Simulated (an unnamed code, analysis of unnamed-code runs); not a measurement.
# Charge state +1 of V_Br (site 2) in Li6MgBr8 (Fm-3m)

Wanted: the geometry of V_Br (site 2) at charge +1 in Li6MgBr8 (Fm-3m), and the states that it brings. We take a cell of 60 host atoms with 1 Br taken out.

Method: plane-wave PAW DFT, PBEsol; relaxation and single points of a defect supercell at fixed charge in a uniform background, in the unnamed code.

### 1. The starting structure

The cell holds 59 atoms: 24 Li, 4 Mg and 31 Br. Its edges and angles: a = 10.847 Å, b = 10.847 Å, c = 10.847 Å, α = 90.0°, β = 90.0°, γ = 90.0°. It derives from Li6MgBr8 (space group Fm-3m). Nearest the centre at fractional (0.250, 0.250, 0.750): Li21 at 2.71 Å, Li2 at 2.71 Å, Li13 at 2.71 Å, Li7 at 2.71 Å, Li17 at 2.71 Å, Li9 at 2.71 Å, Br54 at 3.84 Å, Br53 at 3.84 Å. The cell carries charge +1.

Known beforehand: the electronic dielectric constant, 3.52, and the static one, 11.03, from a response run on this crystal (DFPT, PBEsol) at that run's own cell.

The cell's shortest repeat is 10.8 Å.

### 2. Relaxing the atoms, PBEsol

Each atom starts 0.08 Å or so off its site in a random direction: a symmetric start keeps its symmetry, and would miss off-centre moves and Jahn–Teller distortions. Forces are taken at the zone centre alone. The cell holds 1 electron fewer than the neutral one, with a uniform background that keeps it neutral on the whole.

File qp1.relax_smeared/input.yaml:

```yaml
crystal:
  lattice:
    - [10.84714592, 0.0, 0.0]
    - [0.0, 10.84714592, 0.0]
    - [0.0, 0.0, 10.84714592]
  atoms:
    - { symbol: Li, position: [0.25, 0.0, 0.25] }
    - { symbol: Li, position: [0.25, 0.5, 0.75] }
    - { symbol: Li, position: [0.75, 0.0, 0.75] }
    - { symbol: Li, position: [0.75, 0.5, 0.25] }
    - { symbol: Li, position: [0.0, 0.25, 0.25] }
    - { symbol: Li, position: [0.0, 0.75, 0.75] }
    - { symbol: Li, position: [0.5, 0.25, 0.75] }
    - { symbol: Li, position: [0.5, 0.75, 0.25] }
    - { symbol: Li, position: [0.0, 0.25, 0.75] }
    - { symbol: Li, position: [0.0, 0.75, 0.25] }
    - { symbol: Li, position: [0.5, 0.25, 0.25] }
    - { symbol: Li, position: [0.5, 0.75, 0.75] }
    - { symbol: Li, position: [0.25, 0.0, 0.75] }
    - { symbol: Li, position: [0.25, 0.5, 0.25] }
    - { symbol: Li, position: [0.75, 0.0, 0.25] }
    - { symbol: Li, position: [0.75, 0.5, 0.75] }
    - { symbol: Li, position: [0.25, 0.25, 0.0] }
    - { symbol: Li, position: [0.25, 0.75, 0.5] }
    - { symbol: Li, position: [0.75, 0.25, 0.5] }
    - { symbol: Li, position: [0.75, 0.75, 0.0] }
    - { symbol: Li, position: [0.25, 0.25, 0.5] }
    - { symbol: Li, position: [0.25, 0.75, 0.0] }
    - { symbol: Li, position: [0.75, 0.25, 0.0] }
    - { symbol: Li, position: [0.75, 0.75, 0.5] }
    - { symbol: Mg, position: [0.0, 0.0, 0.0] }
    - { symbol: Mg, position: [0.0, 0.5, 0.5] }
    - { symbol: Mg, position: [0.5, 0.0, 0.5] }
    - { symbol: Mg, position: [0.5, 0.5, 0.0] }
    - { symbol: Br, position: [0.25, 0.25, 0.25] }
    - { symbol: Br, position: [0.25, 0.75, 0.75] }
    - { symbol: Br, position: [0.75, 0.25, 0.75] }
    - { symbol: Br, position: [0.75, 0.75, 0.25] }
    - { symbol: Br, position: [0.25, 0.25, 0.75] }
    - { symbol: Br, position: [0.25, 0.75, 0.25] }
    - { symbol: Br, position: [0.75, 0.25, 0.25] }
    - { symbol: Br, position: [0.75, 0.75, 0.75] }
    - { symbol: Br, position: [0.0, 0.24494824, 0.0] }
    - { symbol: Br, position: [0.0, 0.74494824, 0.5] }
    - { symbol: Br, position: [0.5, 0.24494824, 0.5] }
    - { symbol: Br, position: [0.5, 0.74494824, 0.0] }
    - { symbol: Br, position: [0.25505176, 0.0, 0.5] }
    - { symbol: Br, position: [0.25505176, 0.5, 0.0] }
    - { symbol: Br, position: [0.75505176, 0.0, 0.0] }
    - { symbol: Br, position: [0.75505176, 0.5, 0.5] }
    - { symbol: Br, position: [0.24494824, 0.0, 0.0] }
    - { symbol: Br, position: [0.24494824, 0.5, 0.5] }
    - { symbol: Br, position: [0.74494824, 0.0, 0.5] }
    - { symbol: Br, position: [0.74494824, 0.5, 0.0] }
    - { symbol: Br, position: [0.0, 0.0, 0.75505176] }
    - { symbol: Br, position: [0.0, 0.5, 0.25505176] }
    - { symbol: Br, position: [0.5, 0.0, 0.25505176] }
    - { symbol: Br, position: [0.5, 0.5, 0.75505176] }
    - { symbol: Br, position: [0.0, 0.0, 0.24494824] }
    - { symbol: Br, position: [0.0, 0.5, 0.74494824] }
    - { symbol: Br, position: [0.5, 0.0, 0.74494824] }
    - { symbol: Br, position: [0.5, 0.5, 0.24494824] }
    - { symbol: Br, position: [0.0, 0.25505176, 0.5] }
    - { symbol: Br, position: [0.0, 0.75505176, 0.0] }
    - { symbol: Br, position: [0.5, 0.25505176, 0.0] }
    - { symbol: Br, position: [0.5, 0.75505176, 0.5] }
  supercell: [1, 1, 1]
  defects: [{ vacancy: 32 }]
total_charge: 1
basis:
  ecutwfc: 340
  xc_grid: 2
hamiltonian:
  xc: pbesol
kpoints:
  mp_grid: { grid: [1, 1, 1] }
scf:
  occupations: { method: fermi_dirac, width: 0.01 }
  max_iter: 100
output:
  forces: true
  charged_corrections: { epsilon: 3.52, static_epsilon: 11.03 }
relax:
  f_tol: 0.01
  max_steps: 80
  random_displacement: { amplitude: 0.08, seed: 7 }
checkpoint:
  write: "../qp1.relax_smeared.run"
  compress: false
  write_wavefunctions: true
  write_every: 100000
```

The run is started by

```
dft run input.yaml --threads 4 --pin off --max-ram 7536MiB --backend cpu --events-out ev --progress --plain --runs-dir out
```

Numbers of over 12 decimals in the logs are rounded to 6 here.

Output:

```text
[... repeated set-up lines and file paths are left out, and long positions are rounded to six places ...]
Warning: basis.ecutwfc = 340 eV is below the records' recommended 420 eV, and the density's cutoff is lower with it unless basis.ecutrho_ratio is high enough to keep the records' density cutoff: compare with a run at a higher cutoff
Engine: dft, x86_64-unknown-linux-gnu
Pseudopotentials: kind: paw
Pseudopotential: Li, paw, valence charge 3, recommended cutoff 420 eV (normal), Li.paw
Pseudopotential: Mg, paw, valence charge 10, recommended cutoff 420 eV (normal), Mg.paw
Pseudopotential: Br, paw, valence charge 7, recommended cutoff 420 eV (normal), Br.paw
Functional definition: PBEsol
  exchange = pbesol_x
  correlation = pbesol_c
Crystal: 59 atoms, lattice volume = 1276.281 Å³
Basis set: ecut = 340 eV, 18037 PW (Γ), exchange–correlation on 144×144×144 points (8 copies of the dense FFT grid, shifted against one another)
Bands: 223, of which v1, the nominal top of the filled ones, is band 164 counted from 1 (163 counted from 0)
Symmetry: 1 space group operations
k-points: 1
Non-local potential: Li, projectors of the file, l = 0: 3, l = 1: 2, l = 2: 1
Non-local potential: Mg, projectors of the file, l = 0: 3, l = 1: 2, l = 2: 1
Non-local potential: Br, projectors of the file, l = 0: 2, l = 1: 2, l = 2: 2
PAW form: soft (Blöchl's): semilocal exchange-correlation on the pseudo side does not see the compensation charge
PAW frozen core: Mg, regenerated for the run's functional, and the local potential with it (the file was generated under x = pbe(κ = 0.804, μ = 0.219515), c = pbe(β = 0.066725))
PAW frozen core: Br, regenerated for the run's functional, and the local potential with it (the file was generated under x = pbe(κ = 0.804, μ = 0.219515), c = pbe(β = 0.066725))
PAW one-centre angular grid: Li, 110 points (default); XC on 64 Gauss nodes
PAW one-centre angular grid: Mg, 110 points (default); XC on 64 Gauss nodes
PAW one-centre angular grid: Br, 110 points (default); XC on 64 Gauss nodes
Initial density: superposition of atomic densities (neutral atoms scaled as one to the charged cell's electrons: chi_scale 0, normalization atom), corrected by the library's trained network
Initial wavefunctions: pseudopotential atomic-orbital guess
Functional: x = pbesol(κ = 0.804, μ = 0.123457), c = pbesol(β = 0.046)
SCF iter   1: F=—  HF=-97444.161804 eV  |F-HF|=—  |Δ(HF+E_count)|=         —  Δρ=2.37e-3  dr2=2.79e-1  ethr=1.77e-3  ⟨swp⟩=8.0  Hψ=1019  notcnv=0  defer=46
preconditioner: auto → Resta (q_TF=auto, 2.175 Å⁻¹)  ε∞=2.9  [insulator: Δε(μ)=3.265 eV  Ē_g=11.768 eV  σ=0.010 eV  W_gap=1.00  n_scr=250 (ndim 8)  ℏωp=16.4 eV  f_vac=0.015  D(μ)=0.00/eV (n_scr^D=0)  ε∞_Penn≈2.9]
SCF iter   2: F=—  HF=-97444.097816 eV  |F-HF|=—  |Δ(HF+E_count)|=   6.40e-2  Δρ=1.25e-3  dr2=7.00e-2  ethr=8.51e-5  ⟨swp⟩=3.0  Hψ=330  notcnv=0  defer=53
SCF iter   3: F=—  HF=-97444.086323 eV  |F-HF|=—  |Δ(HF+E_count)|=   1.15e-2  Δρ=3.90e-4  dr2=6.63e-3  ethr=2.13e-5  ⟨swp⟩=4.0  Hψ=275  notcnv=0  defer=53
SCF iter   4: F=—  HF=-97444.090525 eV  |F-HF|=—  |Δ(HF+E_count)|=   4.20e-3  Δρ=1.39e-4  dr2=6.58e-4  ethr=2.02e-6  ⟨swp⟩=3.0  Hψ=282  notcnv=0  defer=53
SCF iter   5: F=—  HF=-97444.093723 eV  |F-HF|=—  |Δ(HF+E_count)|=   3.20e-3  Δρ=5.28e-5  dr2=8.45e-5  ethr=2.00e-7  ⟨swp⟩=3.0  Hψ=394  notcnv=0  defer=53
SCF iter   6: F=—  HF=-97444.093916 eV  |F-HF|=—  |Δ(HF+E_count)|=   1.93e-4  Δρ=1.35e-5  dr2=4.82e-6  ethr=2.58e-8  ⟨swp⟩=3.0  Hψ=337  notcnv=0  defer=53
SCF iter   7: F=-97444.093934 eV  HF=-97444.093934 eV  |F-HF|=5.43e-7  |Δ(HF+E_count)|=   1.76e-5  Δρ=3.34e-6  dr2=2.82e-7  ethr=7.62e-10  ⟨swp⟩=5.0  Hψ=671  notcnv=0
SCF 1 converged in 7 iterations: F = -97444.093934 eV  dr2 = 2.82e-7
  greatest PAW one-centre occupation: 1.000 electrons in one spin orbital (limit 2), on the Mg atom at site 27 (counted from 0), in its partial waves of l = 0
relax step   1: F+E_penalty+E_count = -97444.09393426 eV  Δ(F+E_penalty+E_count) = +0.000e0 eV  max|allowed force component| = 6.710e-1 eV/Å  Δτ_max = 0.0000 Å  (7 SCF iters, dr2 threshold 2.50e-6 eV, accepted)
[... the SCF cycles and remarks between the steps are left out from here to the last step ...]
relax step   2: F+E_penalty+E_count = -97445.10040385 eV  Δ(F+E_penalty+E_count) = -1.006e0 eV  max|allowed force component| = 2.315e-1 eV/Å  Δτ_max = 0.1950 Å  (6 SCF iters, dr2 threshold 2.81e-5 eV, accepted)
relax step   3: F+E_penalty+E_count = -97445.22914419 eV  Δ(F+E_penalty+E_count) = -1.287e-1 eV  max|allowed force component| = 1.775e-2 eV/Å  Δτ_max = 0.1037 Å  (5 SCF iters, dr2 threshold 3.35e-6 eV, accepted)
SCF iter   1: F=—  HF=-97445.226655 eV  |F-HF|=—  |Δ(HF+E_count)|=         —  Δρ=7.12e-4  dr2=4.46e-3  ethr=1.03e-5  ⟨swp⟩=6.0  Hψ=598  notcnv=0  defer=53
SCF iter   2: F=—  HF=-97445.225862 eV  |F-HF|=—  |Δ(HF+E_count)|=   7.93e-4  Δρ=3.55e-4  dr2=9.91e-4  ethr=1.36e-6  ⟨swp⟩=2.0  Hψ=395  notcnv=0  defer=53
SCF iter   3: F=—  HF=-97445.225730 eV  |F-HF|=—  |Δ(HF+E_count)|=   1.31e-4  Δρ=3.22e-5  dr2=1.41e-5  ethr=3.02e-7  ⟨swp⟩=2.0  Hψ=334  notcnv=0  defer=53
SCF iter   4: F=—  HF=-97445.230487 eV  |F-HF|=—  |Δ(HF+E_count)|=   4.76e-3  Δρ=1.07e-5  dr2=1.38e-6  ethr=4.30e-9  ⟨swp⟩=2.0  Hψ=334  notcnv=0  defer=53
SCF iter   5: F=-97445.230488 eV  HF=-97445.230488 eV  |F-HF|=4.48e-9  |Δ(HF+E_count)|=   7.84e-7  Δρ=2.02e-6  dr2=8.28e-8  ethr=3.05e-11  ⟨swp⟩=3.0  Hψ=861  notcnv=0
SCF 4 converged in 5 iterations: F = -97445.230488 eV  dr2 = 8.28e-8
relax step   4: F+E_penalty+E_count = -97445.23048812 eV  Δ(F+E_penalty+E_count) = -1.344e-3 eV  max|allowed force component| = 1.524e-3 eV/Å  Δτ_max = 0.0111 Å  (5 SCF iters, accepted)
NSCF: frozen V_eff on 1 k-points
the band table was solved once a step of the walk had ended and its energy, with any forces and stress, was formed, with the checks that follow a solve (1191 applications of the Hamiltonian). They found nothing against the state; [...]
SCF converged after 5 iterations
Free energy (F): -97445.230488 eV
Harris-Foulkes:  -97445.230488 eV  (|F-HF|=4.48e-9)
Internal energy: -97445.230488 eV  (E = F + TS)
E sigma→0 (E₀):  -97445.230488 eV
Fermi energy:    4.391599 eV
--- Per-component energies (eV) ---
  E_band       = -4015.074679
  E_kinetic    = 4979.070855
  E_local      = -17404.296815  (includes V_loc(G=0)·N_el)
  E_nonlocal   = 1777.773926
  E_hartree    = 5552.918918
  E_xc         = -8494.095983
  E_vxc        = -3720.387645  (∫ρ·V_xc dr)
  E_paw        = -69884.578507  (= ΣΔE_a)
  E_vpaw       = -753.074258  (= ΣTr[D̂ρ^β])
  E_aug_tail   = 0.000905  (compensation charges beyond the density's cutoff)
  E_ewald      = -13975.119617
  E_core_change = 3.095829  (= ΣΔE_core)
  E_smearing   = -0.000000  (= −TS)
  E_closure    = -0.000000  (closes the sum)
  E_deformation_potential = 10.546683  (in the stress; not in F)
  Σ components = -97445.230488   (vs F -97445.230488, Δ=0.00e0)
--- Forces (eV/Å), atoms counted from 1 ---
  atom   1  Li     0.00005303    -0.00006800     0.00077384
  atom   2  Li    -0.00015278     0.00007181     0.00014555
  [... 4 atoms left out ...]
  atom   7  Li     0.00020868    -0.00018089    -0.00039705
  [... 1 atom left out ...]
  atom   9  Li     0.00031820    -0.00095521    -0.00084688
  [... 3 atoms left out ...]
  atom  13  Li     0.00045725    -0.00045140     0.00033833
  [... 3 atoms left out ...]
  atom  17  Li    -0.00071190     0.00051925    -0.00017573
  [... 3 atoms left out ...]
  atom  21  Li     0.00011704     0.00101722     0.00046852
  [... 22 atoms left out ...]
  atom  44  Br     0.00057074     0.00049527    -0.00061826
  [... 6 atoms left out ...]
  atom  51  Br    -0.00077980    -0.00042232    -0.00070395
  [... 1 atom left out ...]
  atom  53  Br     0.00078773    -0.00092582     0.00024117
  atom  54  Br    -0.00085134     0.00103824    -0.00014252
  [... 5 atoms left out ...]
  max |Σ_I F_I| component: 9.06e-5 eV/Å
--- Charged-cell corrections in eV (Makov–Payne, q = +1.000 e, ε = 11.030) ---
  F (periodic)     = -97445.230488  (uncorrected; the corrections below are reported, never added to it)
  E_corr1          = +0.170740  (monopole, q²α_M/2εL)
  F Makov-Payne    = -97445.059748  (F + E_corr1; no measured alignment; for a localised charge, not one spread in a band: unchecked)
  no potential alignment in this run, which stands beside a crystal: run the host's input off dft write-host-input, and read the two finished runs by dft place-levels (neither reads a slab, a wire or a sheet, whose cell leaves a vacuum)
--- Band table (eV) ---
  k-point 0: bands = ["-71.4472", "-71.4469", "-71.4468", "-71.4467", [... 215 left out ...] "10.7022", "10.7921", "10.7922", "10.9806"]
--- Relaxed structure (4 steps of the walk, 4 accepted, 0 SCFs on fresh bases) ---
  F+E_penalty+E_count = -97445.23048812 eV   max|allowed force component| = 1.524e-3 eV/Å
  atoms:
    - { symbol: Li, position: [0.250609, -0.003765, 0.249534] }
    - { symbol: Li, position: [0.250583, 0.520561, 0.749686] }
    [... 4 atoms left out ...]
    - { symbol: Li, position: [0.522206, 0.248937, 0.749767] }
    [... 1 atom left out ...]
    - { symbol: Li, position: [-0.021030, 0.249167, 0.749785] }
    [... 3 atoms left out ...]
    - { symbol: Li, position: [0.250514, -0.022642, 0.749600] }
    [... 3 atoms left out ...]
    - { symbol: Li, position: [0.250766, 0.248852, 0.021330] }
    [... 3 atoms left out ...]
    - { symbol: Li, position: [0.250566, 0.248798, 0.478084] }
    [... 22 atoms left out ...]
    - { symbol: Br, position: [0.247277, 0.004419, -0.005809] }
    [... 6 atoms left out ...]
    - { symbol: Br, position: [0.495150, 0.493481, 0.752998] }
    [... 1 atom left out ...]
    - { symbol: Br, position: [0.005998, 0.493620, 0.746362] }
    - { symbol: Br, position: [0.495140, 0.004360, 0.746366] }
    [... 5 atoms left out ...]
```

Run time: 13 s. Hardware: 4 threads of Intel Xeon 6975P-C (Granite Rapids), shared host; peak memory 1.1 GiB; 45 s of CPU time.

Relaxation path:

```
step  energy less that of the first step (eV)  largest force component (eV/Å)
   1                                   0.0000                          0.6710
   2                                  -1.0065                          0.2315
   3                                  -1.1352                          0.0178
   4                                  -1.1366                          0.0015
```

The atoms that moved most (Å, from the sites as typed, ahead of the random displacement, the mean shift of all atoms taken out):

```
atom      dx      dy      dz  length
Li17   0.002  -0.001   0.235   0.235
 Li9  -0.235   0.002   0.001   0.235
Li13  -0.001  -0.234  -0.001   0.235
 Li7   0.234   0.000   0.001   0.234
 Li2   0.000   0.234   0.000   0.234
Li21   0.000  -0.002  -0.234   0.234
Br38  -0.060   0.018   0.060   0.087
Br41  -0.019  -0.061  -0.059   0.087
```

The largest force component ends at 0.0015 eV/Å, within the tolerance of 0.01 eV/Å. The energy fell by 1.14 eV, counted from the randomly displaced start.

The atoms nearest to the centre after the run:

```
atom  distance (Å)
 Li2         2.935
 Li9         2.940
Li17         2.943
Li21         2.950
 Li7         2.953
Li13         2.957
Br41         3.740
Br53         3.740
Br36         3.745
Br45         3.746
Br51         3.748
Br56         3.749
Br48         3.754
Br58         3.755
Br44         3.757
Br38         3.758
```

[end of part 1 of 2]

[Logs are printed without paths, hosts, clocks, repeated set-up lines and the standing remarks that a program may print on its own settings, such as how far it seeks lower states.]

[Hosts, paths, dates, database ids (printed as entryN), source tags and the programs' standing remarks are cut or masked in the printed files.]

[A defect's name tells the site on which it was built; relaxed atoms can leave that site.]

[For some hosts the program warned that the k-mesh of the response run may be too coarse for force constants and the static dielectric constant; such warnings are not shown here.]
